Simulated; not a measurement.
# H_P (0) in a 54-atom cell of BP (F-43m), part 2 of 2

One charge state (0) of a hydrogen on a lattice site in BP (F-43m), run in a cell of 54 host atoms with 1 P taken out and 1 H put in.

Plane-wave PAW DFT, r2SCAN; relaxation and single points of a defect supercell.

So far. Step 2 (Relaxation, r2SCAN): Among the atoms that came to bonding distance: B35–H10 1.21 Å (from 1.96).

### 3. Single point on the relaxed structure

Level of this step: plane-wave PAW DFT, r2SCAN; single point of a neutral defect supercell on the structure relaxed with r2SCAN.

This run also reports how far each state near the gap is spread, and the spin density at the nuclei.

q0_M2.point/input.yaml

```yaml
crystal:
  checkpoint: "../q0_M2.relax.run"
  host: checkpoint
basis:
  ecutwfc: 500
  xc_grid: 2
hamiltonian:
  xc: r2scan
kpoints:
  mp_grid: { grid: [2, 2, 2], shift: [0.5, 0.5, 0.5] }
magnetization:
  spin_polarized: true
  initial_magnetization: 2
  spin_locking: { lock_magnetization: hard }
scf:
  occupations: { method: fixed }
  max_iter: 100
output:
  forces: true
  eigenvalues: true
  charged_corrections:
    epsilon: 9.31
    static_epsilon: 9.42
    defect_position: [0.25, 0.583333, 0.583333]
  eigenstates: { localisation: true }
  populations: true
  efg: {}
  band_densities: [{ bands: [v1, v1] }, { bands: [c1, c1] }]
  write_density: true
  write_potential: true
  volumetric_format: npy
  elf: true
checkpoint:
  read: "../q0_M2.relax.run"
  write: "../q0_M2.point.run"
  compress: false
  write_wavefunctions: false
  write_every: 100000
```

On the command line:

```bash
$ dft run input.yaml --threads 4 --pin off --max-ram 7536MiB --backend cpu --events-out ev --progress --plain --runs-dir out
```

Numbers of over 12 decimals in the logs are rounded to 6 here.

What it wrote:

```text
[...]
crystal.checkpoint: the structure is that of <dir>, a `relax` run, at its step 8: its result, under r2scan at a charge of 0 e; 54 atoms read, 0 with a starting moment; crystal.structure_sha256 for this input is
[...]
Crystal: 54 atoms, lattice volume = 630.197 Å³
Basis set: ecut = 500 eV, 16049 PW (Γ), exchange–correlation on 144×144×144 points (8 copies of the dense FFT grid, shifted against one another)
Bands: 161, of which v1, the nominal top of the filled ones, is band 106 counted from 1 (105 counted from 0)
Symmetry: 1 space group operations
[...]
k-points: 4 of 8 (time reversal used)
[...]
Stability of the state it starts from, as read at its close in the collinear treatment: not read, because the mixer in use, unlike msr1, does not test its closes by its own steps (another_mixer); its run was given moments
Starting moments: Σ|m| = 2 μB on 54 of 54 sites; this step starts from the density that it was given
[...]
SCF iter   1: F=—  HF=-24002.347194 eV  |F-HF|=—  |Δ(HF+E_count)|=         —  Δρ=4.29e-7 (↑4.29e-7 ↓3.65e-7)  dr2=5.01e-9  dr2_τ=2.06e-11  dr2_m=5.48e-11  M=2.000 μB ∫|m|=2.317 μB  β_m=1.20  ethr=7.48e-12  ⟨swp⟩=3.5  Hψ=3041  notcnv=0
[...]
SCF iter   2: F=-24002.347194 eV  HF=-24002.347194 eV  |F-HF|=1.57e-9  |Δ(HF+E_count)|=  3.13e-10  Δρ=4.33e-7 (↑4.33e-7 ↓2.89e-7)  dr2=4.84e-9  dr2_τ=1.85e-11  dr2_m=1.04e-10  M=2.000 μB ∫|m|=2.317 μB  ethr=2.36e-12  ⟨swp⟩=7.6  Hψ=5579  notcnv=0
SCF 1 converged in 2 iterations: F = -24002.347194 eV  dr2 = 4.84e-9
[...]
this state was not tested for a lower state beside it, because the mixer in use, unlike msr1, does not test its closes by its own steps (another_mixer; see scf.mixing.algorithm and scf.lower_state_search)
SCF converged after 2 iterations
Magnetization: 2.0000 μB (107.0000 up, 105.0000 down)
Absolute magnetization: 2.3227 μB (∫|ρ↑−ρ↓|, with the PAW one-centre terms)
[...]
Per-site moments (μB) at R_I (Å): [(0.00226475, 0.809996), (-0.00142554, 0.810434), (0.00551238, 0.808411), [... 51 left out ...]
Free energy (F): -24002.347194 eV
[...]
Internal energy: -24002.347194 eV  (E = F + TS)
E sigma→0 (E₀):  -24002.347194 eV
Fermi energy:    9.840926 (↑ 10.033187, ↓ 8.475105) eV
[...]
--- Forces (eV/Å), atoms counted from 1 ---
  atom   1  B     -0.00161061     0.00279311     0.00215444
  atom   2  P     -0.00039650     0.00095625     0.00082872
  [... 7 atoms left out ...]
  atom  10  H     -0.00055111    -0.00368526    -0.00042614
  [... 1 atom left out ...]
  atom  12  P     -0.00210825    -0.00284621     0.00190610
  [... 3 atoms left out ...]
  atom  16  P     -0.00682274     0.00009062    -0.00638664
  atom  17  B      0.00130561     0.01122632     0.00423005
  [... 4 atoms left out ...]
  atom  22  P      0.00472363    -0.00789708    -0.00475189
  [... 3 atoms left out ...]
  atom  26  P      0.00371311    -0.01055267    -0.00565829
  [... 1 atom left out ...]
  atom  28  P      0.00135238    -0.00077410    -0.00067077
  atom  29  B      0.00333739    -0.00186035     0.00429440
  [... 3 atoms left out ...]
  atom  33  B      0.00303714     0.00947624    -0.00112286
  [... 1 atom left out ...]
  atom  35  B     -0.00232333    -0.00199472    -0.00325916
  [... 19 atoms left out ...]
  max |Σ_I F_I| component: 1.63e-3 eV/Å
--- PAW observables at the nuclei: V_zz in 10²¹ V/m², potentials from the cell's mean, atoms counted from 1 ---
  [... 18 lines on atoms farther from the defect left out ...]
  atom  10  H  V_zz =    +1.813223   η = 0.0061   by run symmetry: allowed
            electrostatic potential = -45.287051 V   contact ρ = 3.034717 e/Å³   contact ρ_s (e/Å³): all electrons +0.102707, valence +0.103727
  [... 2 lines on atoms farther from the defect left out ...]
  atom  12  P  V_zz =    -1.249350   η = 0.1319   by run symmetry: allowed
[...]
atom  16  P  V_zz =    -1.282084   η = 0.0170   by run symmetry: allowed
[...]
atom  17  B  V_zz =    +1.681664   η = 0.0085   by run symmetry: allowed
[...]
atom  22  P  V_zz =    -0.915300   η = 0.8258   by run symmetry: allowed
[...]
atom  26  P  V_zz =    +1.095186   η = 0.5373   by run symmetry: allowed
[...]
atom  28  P  V_zz =    -1.249058   η = 0.1377   by run symmetry: allowed
[...]
atom  29  B  V_zz =    +1.167683   η = 0.0281   by run symmetry: allowed
[...]
atom  33  B  V_zz =    +1.659269   η = 0.0088   by run symmetry: allowed
[...]
atom  35  B  V_zz =    -0.845423   η = 0.0408   by run symmetry: allowed
[...]
--- Band table (eV; the first three rows and the last of 8) ---
[...]
[... further k-points left out ...]
--- Löwdin populations: 54 sites ---
  site symbol       q [e]    m [muB]
     0      B      3.6851     0.0046
     1      P      4.2472    -0.0027
  [... 7 atoms left out ...]
     9      H      0.9278    -0.0041
  [... 1 atom left out ...]
    11      P      4.2315     0.0070
  [... 3 atoms left out ...]
    15      P      4.2317     0.0079
    16      B      3.5476     0.5236
  [... 4 atoms left out ...]
    21      P      4.2246    -0.0277
  [... 3 atoms left out ...]
    25      P      4.2266    -0.0268
  [... 1 atom left out ...]
    27      P      4.2314     0.0069
    28      B      3.5864     0.6194
  [... 3 atoms left out ...]
    32      B      3.5493     0.5279
  [... 1 atom left out ...]
    34      B      3.6865     0.0754
  [... 19 atoms left out ...]
  spilling = 0.008725 (of n_electrons = 212.000000)
--- Band densities, each state counted as filled ---
  window                                       electrons  max residual (eV)  cut levels
  bands: [v1, v1]                    1.000000 + 1.000000             2.4e-5           0
  bands: [c1, c1]                    1.000000 + 1.000000             2.6e-5           0
```

Wall time 49 s (4 threads of Arm Neoverse V2, shared host); peak memory 3 GiB; 3.2 min of CPU time.

States next to the filling edge at the first k-point, on the run's own zero (eigenstates.tsv). The participation number counts the atoms that a state is spread over, of 54; bands count from 0.

```
spin  band  energy (eV)  occupation  participation  largest share on  share
down    99        7.376        1.00           44.7               B49   0.03
down   100        7.640        1.00           47.1               B35   0.03
down   101        7.644        1.00           47.0               B35   0.03
down   102        7.736        1.00           48.7                B9   0.03
down   103        8.473        1.00           46.9                B9   0.03
down   104        8.475        1.00           46.9                B9   0.03
down   105        9.649        0.00           14.2               B17   0.14
down   106       10.764        0.00           50.5               B17   0.03
down   107       10.778        0.00           51.2               B29   0.03
down   108       10.887        0.00           51.9               B37   0.03
down   109       11.097        0.00           47.3               B17   0.04
  up   101        7.603        1.00           45.9               B35   0.03
  up   102        7.617        1.00           43.8                B9   0.04
  up   103        8.382        1.00           44.2                B9   0.04
  up   104        8.389        1.00           44.2                B9   0.04
  up   105        8.534        1.00           16.1               B29   0.12
  up   106       10.033        1.00            8.6               B29   0.30
  up   107       10.058        0.00            8.7               B17   0.23
  up   108       10.823        0.00           52.2               P30   0.02
  up   109       10.842        0.00           50.7               P36   0.03
  up   110       10.842        0.00           50.8               P36   0.03
  up   111       11.158        0.00           45.0               B43   0.03
```

Under r2SCAN at the first k-point of a 2×2×2 shifted mesh, the highest filled state is spin up, spread over 9 of 54 atoms, and the lowest empty one, 0.38 eV below it, is spin down, spread over 14 of 54 atoms.

Valence electrons by atom (Löwdin), nearest atoms first, with the excess over far atoms of the same element, which can also hold differences between inequivalent host sites (the log counts sites from 0):

```
atom  distance from the centre (Å)  electrons  excess
 H10                          0.77      0.928       -
 B35                          1.97      3.687   0.009
 B29                          2.19      3.586  -0.091
 B33                          2.20      3.549  -0.128
 B17                          2.20      3.548  -0.129
 P28                          3.19      4.231  -0.016
 P16                          3.19      4.232  -0.015
 P12                          3.19      4.231  -0.016
```

The largest moments in the atoms' spheres: B29 0.23, B33 0.19, B17 0.19, B19 0.03, B41 0.03, B49 0.02 μB.

Isotropic hyperfine couplings from the contact spin densities (Fermi contact term with core polarisation, no dipolar part), the largest:

```
atom  isotope  distance from the centre (Å)  contact spin density (e/Å³)  A (MHz)
 B29      11B                          2.19                        0.674     71.6
 B33      11B                          2.20                        0.578     61.4
 B17      11B                          2.20                        0.574     61.0
 B35      11B                          1.97                        0.329     35.0
 H10       1H                          0.77                        0.103     34.0
 B49      11B                          4.94                        0.258     27.4
 B41      11B                          4.94                        0.243     25.9
 B19      11B                          4.94                        0.243     25.8
  P4      31P                          3.22                       -0.185    -24.9
 P16      31P                          3.19                        0.155     20.8
```

Spin density in the ac plane at fractional y = 0.583, through the centre, with atoms of P and H within 0.45 Å of it.

Ten even steps from '_' (-0.01 e/Å³) to '@' (0.10 e/Å³), each cell a mean:
```
....________........________________..........____....
______________........________________________________
________________......________________________..______
__..________....__....______________________......____
::::....____........________________________......____
--==--....__..........______________....____......__..
++%%**--..__..::::::....____......__......____........
++@@%%++::....::==--::..................::..____....__
::**##++--..__..====::......__..........::::..________
__--====--..____..::::........__..........::::..______
__..::::::::....____....____..__________........______
____....::::::::::....______________________..________
______....::--======::....____________________________
....____....--++####++--....________________________..
......______..--##@@%%++::..______....______________..
........______..--++**==::..______......____________..
__....____________......__________......______________
__________________......______________________________
____________..____............________________________
__________......____..........____....________________
__________....::::..____......____........____________
____________....::::..____________..::::....__________
..____________....::....__________..::--::....______..
....__________............________....::::::..______..
```
Columns run along a (9.6 Å), rows up along c (9.6 Å). Atoms in or near the plane, at fractional coordinates: P at (0.25, 0.25), H at (0.28, 0.62), P at (0.25, 0.91), P at (0.58, 0.25), P at (0.58, 0.58), P at (0.58, 0.92), P at (0.92, 0.25), P at (0.92, 0.58), P at (0.92, 0.92).

Valence density in the ac plane at fractional y = 0.583, through the centre, with atoms of P and H within 0.45 Å of it. It is the smooth field of the valence electrons, not physical close to the nuclei.

Values in units of 1e-1 e/Å³, 13 rows by 16 columns, each cell a mean:
```
5.5 4.4 7.1 4.8 5.5 6.5 4.3 6.1 6.3 4.2 7.1 4.6 4.9 7.2 3.7 6.8
4.8 1.9 2.7 4.6 4.4 5.7 2.5 2.1 4.4 4.2 5.8 3.5 1.8 3.7 4.7 5.1
4.8 1.4 0.7 2.1 5.8 6.4 2.7 1.0 1.6 4.6 6.8 3.7 1.2 1.2 3.7 7.1
4.3 1.8 0.7 1.4 3.8 5.2 4.3 3.3 2.9 3.7 5.1 4.7 3.4 2.9 3.6 5.1
4.6 1.9 0.8 1.4 6.8 7.1 4.8 6.7 6.4 5.7 7.0 5.0 5.8 7.1 5.3 7.4
4.7 1.5 0.6 0.5 1.8 3.2 2.1 3.1 5.2 2.7 5.7 3.8 2.7 5.3 3.2 4.4
5.0 1.4 0.5 0.5 0.7 0.8 0.7 0.7 2.2 5.7 7.2 3.5 1.1 1.5 4.5 7.4
5.1 2.9 1.7 1.6 1.9 2.1 1.9 1.6 1.8 3.2 5.3 4.4 2.4 1.7 2.5 4.8
5.3 5.4 6.3 5.3 6.0 5.3 4.8 5.9 5.6 6.0 6.1 5.1 5.7 6.1 5.4 6.4
5.2 3.4 5.9 4.2 3.8 6.7 4.1 5.3 6.0 2.5 6.4 4.1 3.8 6.6 2.6 5.5
4.8 1.6 1.7 4.3 6.2 6.0 2.5 1.5 3.4 5.7 6.6 3.4 1.3 2.4 5.0 6.7
5.1 2.2 1.1 1.9 4.7 5.7 2.9 1.3 1.4 3.4 5.8 4.0 1.6 1.2 2.6 5.6
5.2 4.8 4.5 4.3 5.1 5.3 4.9 4.6 4.3 4.8 5.3 5.0 4.6 4.4 4.5 5.2
```
Columns run along a (9.6 Å), rows up along c (9.6 Å). Atoms in or near the plane, at fractional coordinates: P at (0.25, 0.25), H at (0.28, 0.62), P at (0.25, 0.91), P at (0.58, 0.25), P at (0.58, 0.58), P at (0.58, 0.92), P at (0.92, 0.25), P at (0.92, 0.58), P at (0.92, 0.92).

ELF in the ac plane at fractional y = 0.583, through the centre, with atoms of P and H within 0.45 Å of it. It is the smooth field of the valence electrons, not physical close to the nuclei.

Ten even steps from '_' (0.01) to '@' (0.99), each cell a mean:
```
%%**##%%%%==::**@@%%**##%%%%==::**@@%%****%%%%==::**@@
%%**++##%%==__..++%%**++##%%==____**%%**++##%%==____**
**++----++++..__::++++----++++..__::**++----++++..__..
**++::..::==**####**++::__::==**####**++::__::++**####
%%**--____::**%%@@%%**::____::++%%@@%%**::____::**%%@@
%%##++..__..--**####**==::....--**####**--....::==**##
**##**::__::******==++****++==++****++++++++====******
******--..--%%@@@@**==##%%%%****%%%%++==##%%##++**%%%%
%%##**==..::##@@@@@@****%%%%==::**%%%%**##%%%%==::**@@
%%##**==..__==%%@@@@##++##%%==__..**%%**++##%%==__..++
****==::..__..--**##**----++++..__::**++----**++..__::
##++::______..........____::==**####**++::__::==****##
%%**::____..::----::..______::++%%@@%%**::____::++%%@@
##**--::..::==++**++++==::..::--**####**==::....--**##
++++**++++++**####****####++==++****++++**++====++****
++==##%%%%++**%%%%****%%%%##++**%%%%++==##%%##****%%%%
%%**##%%%%==::**%%%%**##%%%%==::**@@%%**##%%%%==::**@@
%%**++##%%==__..**%%**++##%%==__..**%%**++##%%==__..**
**++----++++..__::****--==**++..__::**++----**++..__::
**==::__::++**####**++::..::==**######++::__::==**####
%%**::____::**%%@@%%++::____::++%%@@%%**::____::++%%@@
##**--::....--**####**--......--**####**==::....--**##
++++**++====++**++++++**++====++**++++++****====++**++
++==##%%%%**##%%%%++==##%%##****%%%%++==##%%%%****%%%%
```
Columns run along a (9.6 Å), rows up along c (9.6 Å). Atoms in or near the plane, at fractional coordinates: P at (0.25, 0.25), H at (0.28, 0.62), P at (0.25, 0.91), P at (0.58, 0.25), P at (0.58, 0.58), P at (0.58, 0.92), P at (0.92, 0.25), P at (0.92, 0.58), P at (0.92, 0.92).

From the caveats of place-levels on the r2SCAN run of this state at a 2×2×2 shifted mesh, each cut to its opening words:

- charge 0 (2 μB): its moments are held at its close (magnetization.spin_locking), by a field of 0.192 eV a Bohr magneton, and its energy and levels are of the state that this [...]
- charge 0 (2 μB): filled levels lie above empty ones at the fixed electron count
- charge 0 (2 μB): flagged: stability check not made

### 4. Results

| Quantity | Value |
| --- | --- |
| charge | 0 |
| total moment | 2.00 μB, locked in the input |
| energy over the lowest state of this charge, uncorrected | 0.20 eV |
| energy gained in the first finished relaxation of this state as set up | 3.06 eV, from the randomly displaced start |
| largest displacement from the ideal sites | 0.77 Å |
| neighbours of H10 | B 1.21, B 2.55, B 2.57, B 2.57, P 2.60, P 2.60, P 2.60 Å |
| move of H10 off its site | 0.77 Å |
| highest filled state at the first k-point | spin up, spread over 9 of 54 atoms |
| lowest empty state at the first k-point | 0.38 eV below it, spin down, spread over 14 of 54 atoms |
| largest contact hyperfine coupling | 72 MHz (11B, B29) |

At charge 0 the cell relaxes by 3.06 eV from its start (a figure that depends in part on that start) in its first finished relaxation; after the last one (r2SCAN) atoms stand up to 0.77 Å from the ideal sites; at the first k-point the highest filled state is spread over 9 of 54 atoms and the lowest empty one lies 0.38 eV below it. place-levels (r2SCAN) holds charge 0 at 0 μB (lowest) and 2 μB (0.20 eV over the lowest), and puts (+1/0) at 0.32 eV and (0/−1) at 1.14 eV above the valence top, with a gap of 1.41 eV. Another run of this charge, with another spin or start, lies 0.20 eV lower under r2SCAN at a 2×2×2 shifted mesh, so this is not the ground state. The energy fell by 3.061 eV from the randomly displaced start; against the sites as typed, H10 ends farthest off, by 0.77 Å, once the mean shift is taken out. H10 ends 0.77 Å from where it was put, so the defect's name tells the start alone. Keep in mind: r2SCAN makes the gap too small and tends to spread out bound carriers.

[Logs are printed without paths, hosts, clocks, repeated set-up lines and the standing remarks that a program may print on its own settings, such as how far it seeks lower states.]

[Hosts, paths, dates, database ids (printed as entryN), source tags and the programs' standing remarks are cut or masked in the printed files.]

[A defect's name tells the site on which it was built; relaxed atoms can leave that site.]

[For some hosts the program warned that the k-mesh of the response run may be too coarse for force constants and the static dielectric constant; such warnings are not shown here.]
